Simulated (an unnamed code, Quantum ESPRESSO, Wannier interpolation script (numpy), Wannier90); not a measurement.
# Do two codes agree on the Hall response of PbSe?, part 2 of 2

Aim: run one cell of PbSe through two programs and see how far the Hall conductivities agree.

unnamed code, and Quantum ESPRESSO with Wannier90; PBE, plane waves, spinors with spin–orbit coupling; Wannier interpolation.

So far, spin Hall conductivity: step 4 (Berry-phase sums) 239.

### Step 8. Wannier90

Level of this step: PBE plane-wave DFT on spinors with spin-orbit coupling, PseudoDojo norm-conserving fully relativistic potentials; Wannier functions (Wannier90).

The subspace is chosen for smoothness across the zone with the frozen states kept; with no localisation steps the functions are the projections of the trial orbitals on that subspace.

The input, w.win:

```
num_wann = 16
num_bands = 26
exclude_bands = 1-20
dis_win_max = 17.86
dis_froz_max = 11.63
dis_num_iter = 40
dis_conv_tol = 1e-7
dis_mix_ratio = 0.8
num_iter = 0
conv_tol = 1e-6
conv_window = 4
num_print_cycles = 50
guiding_centres = true
spinors = true
spn_formatted = true
write_u_matrices = true
begin projections
f=0.000000,0.000000,0.000000:s;p
f=0.500000,0.500000,0.500000:s;p
end projections
begin unit_cell_cart
ang
 0.00000000 3.06065000 3.06065000
 3.06065000 0.00000000 3.06065000
 3.06065000 3.06065000 0.00000000
end unit_cell_cart
begin atoms_frac
Pb 0.00000000 0.00000000 0.00000000
Se 0.50000000 0.50000000 0.50000000
end atoms_frac
mp_grid = 4 4 4
begin kpoints
 0.0000000000 0.0000000000 0.0000000000
 0.0000000000 0.0000000000 0.2500000000
 0.0000000000 0.0000000000 0.5000000000
 ... (the rest of the uniform mesh)
end kpoints
```

The run is started by

```bash
> OMP_NUM_THREADS=1 mpirun -n 2 wannier90.x w > wannier90.out
```

What it wrote:

```text
[excerpt: banners, tables of k-points and intermediate centres left out]
                                    SYSTEM
                                    ------
                              Lattice Vectors (Ang)
                    a_1     0.000000   3.060650   3.060650
                    a_2     3.060650   0.000000   3.060650
                    a_3     3.060650   3.060650   0.000000
                   Unit Cell Volume:      57.34176  (Ang^3)
                        Reciprocal-Space Vectors (Ang^-1)
                    b_1    -1.026446   1.026446   1.026446
[...]
 All done: wannier90 exiting
```

Numbers from this step:

- gauge-invariant spread: 23.09 Å²
- diagonal spread: 0.001298 Å²
- off-diagonal spread: 10.23 Å²
- total spread: 33.32 Å²

Interpolated by postw90 (geninterp) along a path through the zone, the model misses the run's bands near the Fermi energy by 11 meV r.m.s. (28 meV at most).

### Step 9. Berry-phase sums

The same sums are made on Wannier90's model.

A script takes Wannier90's subspace and gauge as they are, with no iterations of its own, and reads the exact spin matrices. Pairs of states closer than 0.02 eV are damped in the spin and orbital sums (the key broadening serves the optics alone). Meshes are rounded to multiples of the Wannier mesh, and the results are averaged over the point group, which imposes its zeros and equalities. 

The input, berry.in:

```
seed = w
model = wannier90
reduce_mesh = true
fermi_energy = 9.39349
temperature = 300
threads = 2
meshes = 28 28 28  60 60 60  88 88 88
outer_window = -4.36 17.86
frozen_window = -4.36 11.63
broadening = 0.1
```

The run is started by

```bash
> python berry.py berry.in
```

What it wrote:

```text
Wannier interpolation of Berry-phase quantities

 bands 26, functions 16, k-points 64 (4 4 4), neighbours 8
 states in the outer window: 16 to 24; frozen: 10 to 14
 subspace: Omega_I = 23.0906 A^2 [...]; least singular value of the projections 5.88e-01; [...]; share on the trial orbitals 0.9932
 total spread 33.3197 A^2
   n      centre (A)                     spread (A^2)
   1    0.0000    0.0000    0.0000     1.5891
   2    0.0000    0.0000    0.0000     1.5891
   3    0.0000    0.0000    0.0000     2.9246
   4    0.0000    0.0000    0.0000     2.9246
   5    0.0000    0.0000    0.0000     2.9247
   6    0.0000    0.0000    0.0000     2.9247
[...]
sums are averaged over 96 operations of the point group (48 with time reversal)
 model ready after 0 s

 anomalous Hall conductivity at the Fermi level (S/cm)
   mesh            T = 0: yz          zx          xy    |  T: yz          zx          xy       seconds   points summed
   28   28   28          0.0         0.0         0.0  |         0.0         0.0         0.0       7.2     21952
   60   60   60          0.0         0.0         0.0  |         0.0         0.0         0.0       2.7      7680
   88   88   88          0.0         0.0         0.0  |         0.0         0.0         0.0       7.1     20992
 mesh 28 28 28: spin Hall z:xy x:yz y:zx     240.6     240.6     240.6; orbital       0.3       0.3       0.3; Nernst   0.000   0.000   0.000
 mesh 60 60 60: spin Hall z:xy x:yz y:zx     241.1     241.1     241.1; orbital      -0.2      -0.2      -0.2; Nernst   0.000   0.000   0.000
 mesh 88 88 88: spin Hall z:xy x:yz y:zx     241.1     241.1     241.1; orbital      -0.2      -0.2      -0.2; Nernst   0.000   0.000   0.000
 largest part removed by the averaging on the shifted mesh 28 28 28 (noise of model and mesh): ahc 0, shc 1, ohc 1

 at the Fermi level, T = 300 K: states below 10.000, density of states 0.001 /eV a cell
[...]
plasma energies xx yy zz (eV):    0.052    0.052    0.052
[...]
spin Hall conductivity ((hbar/e) S/cm); rows current, columns field
   x         0.0        0.0        0.0
             0.0        0.0      241.1
             0.0     -241.1        0.0
   y         0.0        0.0     -241.1
             0.0        0.0        0.0
           241.1        0.0        0.0
   z         0.0      241.1        0.0
          -241.1        0.0        0.0
             0.0        0.0        0.0
 orbital (atom-centred) Hall conductivity ((hbar/e) S/cm); rows current, columns field
   x         0.0        0.0        0.0
             0.0        0.0       -0.2
             0.0        0.2        0.0
   y         0.0        0.0        0.2
             0.0        0.0        0.0
            -0.2        0.0        0.0
   z         0.0       -0.2        0.0
             0.2        0.0        0.0
             0.0        0.0        0.0
[...]
done after 17 s
```

It took 18 s on 2 threads; peak memory 0.12 GiB; 34 s of CPU time.

The model follows the run's bands within 1.6 eV of the Fermi energy to 11 meV r.m.s. and 28 meV at worst, inside the 50 and 400 meV that were set as limits.

On the meshes from coarse to fine the spin Hall component z:xy at 300 K reads 241, 241 and 241 (hbar/e) S/cm. The last step changes it by under 1 %, so at the Fermi energy the sum has settled for this model.

### Step 10. Side by side

Potentials: norm-conserving in the unnamed code, norm-conserving in Quantum ESPRESSO (the same PseudoDojo files). Cutoffs 940 and 993.2 eV, self-consistent meshes 6×6×6 and 6×6×6, smearing 0.05 and 0.136 eV.

```tsv
quantity	unnamed code	Quantum ESPRESSO
spin Hall conductivity ((hbar/e) S/cm)	239	241
miss along the path near the Fermi energy, r.m.s. (eV)	0.01500	0.0108
```

The runs together, line z:xy. The spin Hall conductivity, z:xy by shift of the Fermi energy, zero at the neutral filling; values in (hbar/e) S/cm:

```tsv
shift of the Fermi energy (eV)	unnamed code	Quantum ESPRESSO
-1.50	350	344
-1.40	358	351
-1.30	363	356
-1.20	358	351
-1.10	350	343
-1.00	339	333
-0.90	327	323
-0.80	317	315
-0.65	285	286
-0.55	252	255
-0.45	213	218
-0.35	171	177
-0.25	164	167
-0.15	202	205
-0.05	237	239
0.00	239	241
0.05	237	239
0.15	204	207
0.25	161	165
0.35	142	146
0.45	138	141
0.55	141	145
0.65	150	155
0.80	175	181
0.90	196	202
1.00	211	217
1.10	223	229
1.20	232	237
1.30	239	244
1.40	243	247
1.50	245	250
```

### Step 11. Size in conductance quanta

The volume an atom is 28.67 Å³, and its cube root, d = 3.06 Å, serves as a length scale. One conductance quantum over that length gives (e²/h)/d = 3.874×10⁻⁵ S / 3.06×10⁻⁸ cm = 1266 S/cm. The computed 241 (ħ/e) × S/cm is 0.19 of that.

### Step 12. What came out

```yaml
spin_hall_conductivity_dft: 239 (hbar/e) S/cm
spin_hall_conductivity_quantum_espresso: 241 (hbar/e) S/cm
```

What this shows: The spin Hall conductivities, 239 and 241, differ by 0.83 % of the larger. Both models are summed by one script on like meshes, so this tests the states and the Wannier functions, not the sum. The spin operators differ too: projected for the unnamed code, exact for Quantum ESPRESSO. postw90, at 0 K, on coarse meshes and at the typed Fermi energy, gives a spin Hall component z:xy of 242 on 28×28×28; sums at 0 K on such meshes scatter, so these are rough checks. The orbital Hall values in the logs, -8 and 0, use the same shells but different trial orbitals. Only the intrinsic part is computed; wherever there are carriers, scattering adds side-jump and skew parts of either sign.

[Logs and program files are shortened in this print: banners, set-up blocks, solver, clock and traceback lines can be left out without a mark of their own.]

[Logs are printed without paths, hosts, clocks, repeated set-up lines and the standing remarks that a program may print on its own settings, such as how far it seeks lower states.]

[Hosts, paths, dates, database ids (printed as entryN), source tags and the programs' standing remarks are cut or masked in the printed files.]

[Where a cell is said to come from a database of computed structures, the database is the Materials Project.]

[Lattice constants of own cells that a recipe calls measured were typed without a cited source.]

[This study's Quantum ESPRESSO runs used version 7.5.]
